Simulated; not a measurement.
# CrPbO4 (Crocoite): band gap by G0W0 on HSE06, part 2 of 2

Aim: the quasiparticle gap of CrPbO4 (Crocoite), starting from HSE06.

HSE06, then G0W0 on it, plane waves, PAW. Known limits of the many-body steps: finite bands, screening cutoff and k mesh; no spin-orbit coupling in G0W0; no spin polarisation.

So far. Step 2 (The starting point: HSE06): Over mesh and listed points the gap is 2.758 eV, from k = (-0.500, 0.000, 0.250) to k = (-0.500, 0.000, 0.000). The least direct gap found is 2.845 eV, at k = (-0.500, 0.000, 0.000). On the 4×2×2 mesh alone the same run gives 2.824 eV, so that mesh misses an edge of HSE06: 2.824 − 2.758 = +0.066 eV.

In doubt: masses and optical values from hybrid runs of this build are listed as unsure (step 3), which bears on the screening that GW takes from such a start.

## 3. The quasiparticle correction

G0W0 replaces the xc potential by a self-energy built once from the orbitals of the start. Levels are corrected in the window of bands that the input names, at points of the mesh.

This step: G0W0 on HSE06, plane waves, PAW.

input.yaml reads:

```yaml
crystal:
  lattice:
    - [6.79, 0.0, 0.0]
    - [0.0, 7.43, 0.0]
    - [-5.2586571924, 0.0, 6.9533725059]
  atoms:
    - { symbol: Cr, position: [0.6827455781, 0.1648256637, 0.7987421291] }
    - { symbol: Cr, position: [0.3172544219, 0.6648256637, 0.7012578709] }
    - { symbol: Cr, position: [0.3172544219, 0.8351743363, 0.2012578709] }
    - { symbol: Cr, position: [0.6827455781, 0.3351743363, 0.2987421291] }
    - { symbol: Pb, position: [0.1871410961, 0.1341125341, 0.7842370291] }
    - { symbol: Pb, position: [0.8128589039, 0.6341125341, 0.7157629709] }
    - { symbol: Pb, position: [0.8128589039, 0.8658874659, 0.2157629709] }
    - { symbol: Pb, position: [0.1871410961, 0.3658874659, 0.2842370291] }
    - { symbol: O, position: [0.6494316439, 0.0945511798, 0.9623487129] }
    - { symbol: O, position: [0.3505683561, 0.5945511798, 0.5376512871] }
    - { symbol: O, position: [0.3505683561, 0.9054488202, 0.0376512871] }
    - { symbol: O, position: [0.6494316439, 0.4054488202, 0.4623487129] }
    - { symbol: O, position: [0.8549356126, 0.3467126587, 0.8754310506] }
    - { symbol: O, position: [0.1450643874, 0.8467126587, 0.6245689494] }
    - { symbol: O, position: [0.1450643874, 0.6532873413, 0.1245689494] }
    - { symbol: O, position: [0.8549356126, 0.1532873413, 0.3754310506] }
    - { symbol: O, position: [0.1828208078, 0.5129152685, 0.7454805302] }
    - { symbol: O, position: [0.8171791922, 1.0129152685, 0.7545194698] }
    - { symbol: O, position: [0.8171791922, 0.4870847315, 0.2545194698] }
    - { symbol: O, position: [0.1828208078, -0.0129152685, 0.2454805302] }
    - { symbol: O, position: [0.4038137271, 0.2105375638, 0.6106746281] }
    - { symbol: O, position: [0.5961862729, 0.7105375638, 0.8893253719] }
    - { symbol: O, position: [0.5961862729, 0.7894624362, 0.3893253719] }
    - { symbol: O, position: [0.4038137271, 0.2894624362, 0.1106746281] }
kpoints:
  mp_grid: { grid: [2, 2, 2] }
hamiltonian:
  xc: hse06
scf:
  occupations: { method: fixed }
gw:
  n_empty_bands: 427
  ecut_chi: 66
  qp_bands: [v4, c4]
  qp_kpoints: band_edges
  screening: { model: contour_deformation }
```

Started as:

```bash
dft run input.yaml --threads 24 --pin off --max-ram 82944MiB --backend cuda --events-out ev --progress --plain --runs-dir out --devices 1 --max-vram 78GiB
```

Numbers of over 12 decimals in the logs are rounded to 6 here.

The program printed:

```text
GPUs: using 1 of 1 available (devices: 1).
[...]
Crystal: 24 atoms, lattice volume = 350.796 Å³
Basis set: ecut = 420 eV, 6843 PW (Γ)
Bands: 128, of which v1, the nominal top of the filled ones, is band 104 counted from 1 (103 counted from 0)
Symmetry: 4 space group operations
[...]
k-points: 8
[...]
SCF iter   1: F=—  HF=-70216.422883 eV  |F-HF|=—  |Δ(HF+E_count)|=         —  Δρ=3.65e-3  dr2=5.07e-2  ethr=1.77e-3  ⟨swp⟩=5.2  Hψ=4472  notcnv=0
[...]
SCF iter   2: F=—  HF=-70216.462165 eV  |F-HF|=—  |Δ(HF+E_count)|=   3.93e-2  Δρ=8.77e-3  dr2=3.21e-1  ethr=2.44e-5  ⟨swp⟩=5.0  Hψ=3400  notcnv=0
[...]
SCF iter   5: F=-70216.429204 eV  HF=-70216.428897 eV  |F-HF|=3.08e-4  |Δ(HF+E_count)|=   6.06e-4  Δρ=3.61e-4  dr2=1.68e-4  ethr=8.45e-8  ⟨swp⟩=4.0  Hψ=5060  notcnv=0
SCF 1 stopped early in 5 iterations: F = -70216.429204 eV  dr2 = 1.68e-4
[...]
Exchange kernel: α = 0.2500, screened, ω = 0.2079 Å⁻¹, Wigner–Seitz truncation, v(0) = 1018.8478 eV·Å³, q-mesh 2×2×2, nearest image of the exchange supercell L = 13.58 Å, pair-density grid 30×36×40, without the augmentation charges, whose exchange is taken in its separable form by FFT convolution over the k-point mesh (sized by the pseudopotential files, 40×50×54 at the most), smooth part of the exact exchange by density-matrix convolution in up to 4.89 GiB of GPU memory as planned if the GPU has room (build and FFT work areas not counted)
Frozen-core exchange: fock
[...]
hybrid outer 1: dexx = +1.234e-1 eV, tail = 6.88e-4 eV
[...]
SCF 3 converged in 6 iterations: F = -70215.896037 eV  dr2 = 8.45e-8
[...]
0   108      8.9954   -18.8413    -4.6203   -24.8921  0.7427    10.4681    10.4259  root
     1   101      4.1503   -24.5644     3.7738   -21.1509  0.7593     4.5088     4.5106  root
     1   102      4.1503   -24.5644     3.7738   -21.1509  0.7593     4.5088     4.5106  root
     1   103      4.3847   -24.4292     3.3679   -21.4309  0.7658     4.7525     4.7543  root
     1   104      4.3847   -24.4292     3.3679   -21.4309  0.7658     4.7525     4.7543  root
     1   105      8.6924   -18.2787    -4.5896   -24.2668  0.7502    10.1263    10.0909  root
     1   106      8.6924   -18.2787    -4.5896   -24.2668  0.7502    10.1263    10.0909  root
     1   107      8.9199   -18.6211    -4.5479   -24.5908  0.7461    10.3807    10.3416  root
     1   108      8.9199   -18.6211    -4.5479   -24.5908  0.7461    10.3807    10.3416  root
     2   101      4.1863   -25.4636     4.2730   -21.6329  0.7506     4.6256     4.6285  root
     2   102      4.1863   -25.4636     4.2730   -21.6329  0.7506     4.6256     4.6285  root
     2   103      4.7095   -23.8288     2.8090   -21.3482  0.7772     5.0367     5.0379  root
     2   104      4.7095   -23.8288     2.8090   -21.3482  0.7772     5.0367     5.0379  root
     2   105      8.6921   -18.2375    -4.4587   -24.0917  0.7519    10.1224    10.0875  root
     2   106      8.6921   -18.2375    -4.4587   -24.0917  0.7519    10.1224    10.0875  root
     2   107      8.7662   -18.3282    -4.5449   -24.2711  0.7510    10.1996    10.1642  root
     2   108      8.7662   -18.3282    -4.5449   -24.2711  0.7510    10.1996    10.1642  root
     3   101      4.3054   -24.7720     3.6956   -21.4737  0.7613     4.7006     4.7027  root
     3   102      4.3054   -24.7720     3.6956   -21.4737  0.7613     4.7006     4.7027  root
     3   103      4.3599   -24.1595     3.3581   -21.1344  0.7673     4.6914     4.6928  root
     3   104      4.3599   -24.1595     3.3581   -21.1344  0.7673     4.6914     4.6928  root
     3   105      8.7358   -18.3304    -4.5697   -24.3011  0.7495    10.1727    10.1368  root
     3   106      8.7358   -18.3304    -4.5697   -24.3011  0.7495    10.1727    10.1368  root
     3   107      8.8301   -18.4513    -4.5510   -24.4067  0.7487    10.2716    10.2345  root
     3   108      8.8301   -18.4513    -4.5510   -24.4067  0.7487    10.2716    10.2345  root
     4   101      4.1185   -23.6611     3.1636   -20.7824  0.7718     4.4022     4.4033  root
     4   102      4.4742   -23.9414     3.0031   -21.2381  0.7758     4.7729     4.7740  root
     4   103      4.7534   -24.8839     3.5508   -21.7303  0.7658     5.1486     5.1506  root
     4   104      5.1737   -23.2803     2.6230   -20.9088  0.7888     5.4245     5.4252  root
     4   105      8.0269   -17.2984    -4.5410   -23.1487  0.7648     9.3624     9.3362  root
     4   106      8.5478   -17.5972    -4.6287   -23.5697  0.7567     9.9233     9.8917  root
     4   107      8.5814   -17.9945    -4.6120   -23.9885  0.7534     9.9972     9.9635  root
     4   108      8.5914   -17.5794    -4.6198   -23.5428  0.7571     9.9668     9.9349  root
     5   101      4.3092   -25.1584     3.9922   -21.5766  0.7564     4.7172     4.7196  root
     5   102      4.3092   -25.1584     3.9922   -21.5766  0.7564     4.7172     4.7196  root
     5   103      5.1948   -23.5624     2.6783   -21.1824  0.7848     5.4922     5.4932  root
     5   104      5.1948   -23.5624     2.6783   -21.1824  0.7848     5.4922     5.4932  root
     5   105      8.3128   -17.6262    -4.5575   -23.5225  0.7599     9.6812     9.6517  root
     5   106      8.3128   -17.6262    -4.5575   -23.5225  0.7599     9.6812     9.6517  root
     5   107      8.6643   -17.7089    -4.5963   -23.6580  0.7554    10.0493    10.0170  root
[...]
6   105      8.3209   -17.6822    -4.5932   -23.6198  0.7590     9.6953     9.6653  root
     6   106      8.3209   -17.6822    -4.5932   -23.6198  0.7590     9.6953     9.6653  root
     6   107      8.6637   -17.8768    -4.6071   -23.8522  0.7540    10.0654    10.0320  root
     6   108      8.6637   -17.8768    -4.6071   -23.8522  0.7540    10.0654    10.0320  root
     7   101      4.2512   -24.7498     3.6217   -21.5012  0.7625     4.6224     4.6243  root
     7   102      4.2512   -24.7498     3.6217   -21.5012  0.7625     4.6224     4.6243  root
     7   103      5.0648   -23.5107     2.7402   -21.0637  0.7832     5.3571     5.3580  root
     7   104      5.0648   -23.5107     2.7402   -21.0637  0.7832     5.3571     5.3580  root
     7   105      8.4589   -17.8577    -4.5871   -23.8047  0.7564     9.8506     9.8188  root
     7   106      8.4589   -17.8577    -4.5871   -23.8047  0.7564     9.8506     9.8188  root
     7   107      8.5101   -17.8236    -4.5292   -23.7154  0.7565     9.9047     9.8726  root
     7   108      8.5101   -17.8236    -4.5292   -23.7154  0.7565     9.9047     9.8726  root
```

It took 39 s on 1 × NVIDIA GB200 (shared by 2 runs) with 24 threads of Arm Neoverse V2, shared host; peak memory 3.1 GiB; 2.8 min of CPU time.

Numbers from this step:

* bands summed: 531
* RPA ε∞ on this mesh (eigenvalues): 3.662, 3.870, 4.712
* plane waves in the screening matrix: 431
* q-points in the mesh: 8
* G0W0 gap over the corrected points: 3.843 eV
* k of the valence top: -0.5, 0, -0.5
* k of the conduction bottom: -0.5, 0, 0
* starting gap on the mesh: 2.832 eV
* Z at the valence top: 0.7848
* Z at the conduction bottom: 0.7648
* least direct G0W0 gap over the corrected points: 3.911 eV

Over all 8 irreducible mesh points the G0W0 gap is 3.843 eV, from k = (-0.500, 0.000, -0.500) to k = (-0.500, 0.000, 0.000). The HSE06 gap of this run on the mesh is 2.832 eV. The two states that bound the G0W0 gap lie that far apart at the start, so the correction of the gap is 3.843 − 2.832 = +1.011 eV. The start of this run differs from the step before in mesh (4×2×2 and 2×2×2).

Labels follow the order of the start: v1 is the top filled band, c1 the lowest empty one; levels that stay degenerate share a row, the window can cut a multiplet, doubted levels are not marked in this list, bands outside the window were not corrected, and the list may be a part of the corrected levels. Levels before and after the correction, in eV, zero at the valence-band top of each column:

```tsv
	conduction bottom	valence top
HSE06	2.83	0.00
G0W0	3.84	0.00
```

```tsv
	level	occupation	energy (eV)
HSE06	(-0.5 0 0) v3	2	-0.721
HSE06	(-0.5 0 0) v2	2	-0.441
HSE06	(-0.5 0 0) v1	2	-0.021
HSE06	(-0.5 0 0) c1	0	2.832
HSE06	(-0.5 0 0) c2	0	3.353
HSE06	(-0.5 0 0) c3	0	3.387
HSE06	(-0.5 0 -0.5) v3	2	-0.886
HSE06	(-0.5 0 -0.5) v2-v1	2	0.000
HSE06	(-0.5 0 -0.5) c1-c2	0	3.118
HSE06	(-0.5 0 -0.5) c3	0	3.469
G0W0	(-0.5 0 0) v3	2	-0.719
G0W0	(-0.5 0 0) v2	2	-0.343
G0W0	(-0.5 0 0) v1	2	-0.068
G0W0	(-0.5 0 0) c1	0	3.843
G0W0	(-0.5 0 0) c2	0	4.399
G0W0	(-0.5 0 0) c3	0	4.470
G0W0	(-0.5 0 -0.5) v3	2	-0.774
G0W0	(-0.5 0 -0.5) v2-v1	2	0.000
G0W0	(-0.5 0 -0.5) c1-c2	0	4.159
G0W0	(-0.5 0 -0.5) c3	0	4.524
```

The parts of the quasiparticle energy for the two states that bound the G0W0 gap, in eV on the run's own scale (QP = start + Σx + Σc − Vxc, with Σc at the quasiparticle energy):

```tsv
edge	k	band	start	Σx	Σc	Vxc	Z	QP
valence top	(-0.500, 0.000, -0.500)	103	5.195	−23.562	2.678	−21.182	0.785	5.493
conduction bottom	(-0.500, 0.000, 0.000)	105	8.027	−17.298	−4.541	−23.149	0.765	9.336
```

For a hybrid start, Vxc holds its share of exact exchange.

## 4. Side by side

Each gap is the least one over the points named; times are wall times on shared hosts, not benchmarks. A G0W0 time includes the run's own self-consistent start. Runs with listed points see these and the mesh alone, so an edge that moves elsewhere is missed.

```tsv
level	mesh	files, cutoff	bands summed, screening	points	gap (eV)	valence top	conduction bottom	least direct gap (eV)	time
HSE06	4×2×2	soft_2 PAW, 420 eV	-	mesh and listed points	2.758	(-0.500, 0.000, 0.250)	(-0.500, 0.000, 0.000)	2.845	25 s
G0W0@HSE06	2×2×2	soft_2 PAW, 420 eV	531, 66 eV	all 8 irreducible mesh points	3.843	(-0.500, 0.000, -0.500)	(-0.500, 0.000, 0.000)	3.911	39 s
```

Computed less measured, in eV, for the reports listed at the start; nothing is added to the computed values:

```tsv
row	computed (eV)	2.3 eV (2011)
HSE06, gap	2.758	+0.458
G0W0@HSE06, gap	3.843	+1.543
G0W0@HSE06, least direct gap	3.911	+1.611
```

## 5. Summary of results

| Quantity | Value |
| --- | --- |
| HSE06 gap over mesh and listed points | 2.758 eV, from k = (-0.500, 0.000, 0.250) to k = (-0.500, 0.000, 0.000) |
| G0W0@HSE06 gap over all 8 irreducible mesh points | 3.843 eV, from k = (-0.500, 0.000, -0.500) to k = (-0.500, 0.000, 0.000) |
| GW settings | 2×2×2 mesh, 427 empty bands, screening to 66 eV |
| known limits | finite bands, screening cutoff and k mesh; no spin-orbit coupling in G0W0; no spin polarisation |

Over all 8 irreducible mesh points the G0W0 gap is 3.843 eV, from k = (-0.500, 0.000, -0.500) to k = (-0.500, 0.000, 0.000). The HSE06 gap of this run on the mesh is 2.832 eV. The two states that bound the G0W0 gap lie that far apart at the start, so the correction of the gap is 3.843 − 2.832 = +1.011 eV. The valence state moves by 5.493 − 5.195 = +0.298 eV and the conduction state by 9.336 − 8.027 = +1.309 eV, on the run's own scale; how far single levels stand from their limit in bands is not shown. Over mesh and listed points, HSE06 puts the valence top at k = (-0.500, 0.000, 0.250), where no G0W0 correction was computed. The G0W0 gap over the whole zone is therefore not known from this run; at its settings it can only be equal to or under the 3.843 eV found, and no correction is carried over from another point. For the start itself the gap is 2.758 eV over mesh and listed points and 2.832 eV on the mesh of the G0W0 run, in runs that differ in mesh (4×2×2 and 2×2×2). No second run with other bands and screening cutoff is shown, so the distance to the basis limit is not known. On another start, G0W0@LDA runs of this series (2×2×2 mesh, soft_2 PAW; not shown as steps) give 3.840 eV with 255 bands and 33 eV, 3.560 eV with 531 bands and 66 eV and 3.471 eV with 1022 bands and 110 eV. The program doubts an edge level of G0W0@LDA with 531 bands (2×2×2, soft_2 PAW). G0W0 on other starts in this series, not shown as steps and not all at these settings: 3.560 eV on LDA (2×2×2, soft_2 PAW, 531 bands, 66 eV) and 3.579 eV on r2SCAN (2×2×2, soft_2 PAW, 531 bands, 66 eV). The program doubts an edge level of G0W0@LDA with 531 bands (2×2×2, soft_2 PAW). Two runs of this series at another level, not shown as steps, test spin-orbit coupling. LDA+SOC against LDA: 1.677 − 1.750 = −0.073 eV, with the same mesh, set of files (read in its fully relativistic form for the spin-orbit run) and cutoff, and both edges at the same k points. The spin-orbit run sees mesh and listed points alone, so its gap is an upper bound: the coupling can move an edge off these points, and the change over the zone, its sign included where it is small, is not known. What spin-orbit coupling does to the G0W0 levels was not computed, so no sum with the G0W0 gap is formed. Against experiment, G0W0@HSE06 at 3.843 eV lies +1.543 eV from 2.3 eV (2011). The differences hold parts that these runs do not separate: finite bands, cutoffs and mesh, points of the zone that were not corrected, the start of G0W0, spin-orbit coupling missing from it, static nuclei, no electron-hole attraction, and what each experiment reads as the gap. How much each gives is not known from the steps shown. The G0W0 runs are scalar-relativistic. The runs have no spin polarisation, and the cell holds Cr; whether a magnetic state lies lower is not shown here. Where d states form a band edge, one-shot GW is known to depend on its start; the orbital character of the edges was not analysed here. No pair of G0W0 runs that differ in the mesh alone is shown (2×2×2 is a supercell whose nearest images lie 14 Å apart), so the error from the mesh is not known here. G0W0 is shown with one set of atomic data (soft_2 PAW), so the error from the files is not known here.

[Paths, hosts, dates, memory and timing lines, banners, echoed tables and standing remarks are left out of the program output.]

[Logs are printed without paths, hosts, clocks, repeated set-up lines and the standing remarks that a program may print on its own settings, such as how far it seeks lower states.]

[Runs of the session that timed out or met a known fault of the program may be left out.]

[Cells called generated may have been cut or substituted from an entry of the Crystallography Open Database or the Materials Project.]

[Hosts, paths, dates, database ids (printed as entryN), source tags and the programs' standing remarks are cut or masked in the printed files.]

[Where an RPA ε∞ is given, it is that of the G0W0 mesh and is not shown converged in it. Names of k-points follow the symmetry that the program found, which can be lower than the space group named. Band edges on a path are those of the sampled points; other points can move an edge, and change direct to indirect where valleys lie close.]

[Hybrid gaps are those of their k-mesh and are not shown converged in it.]
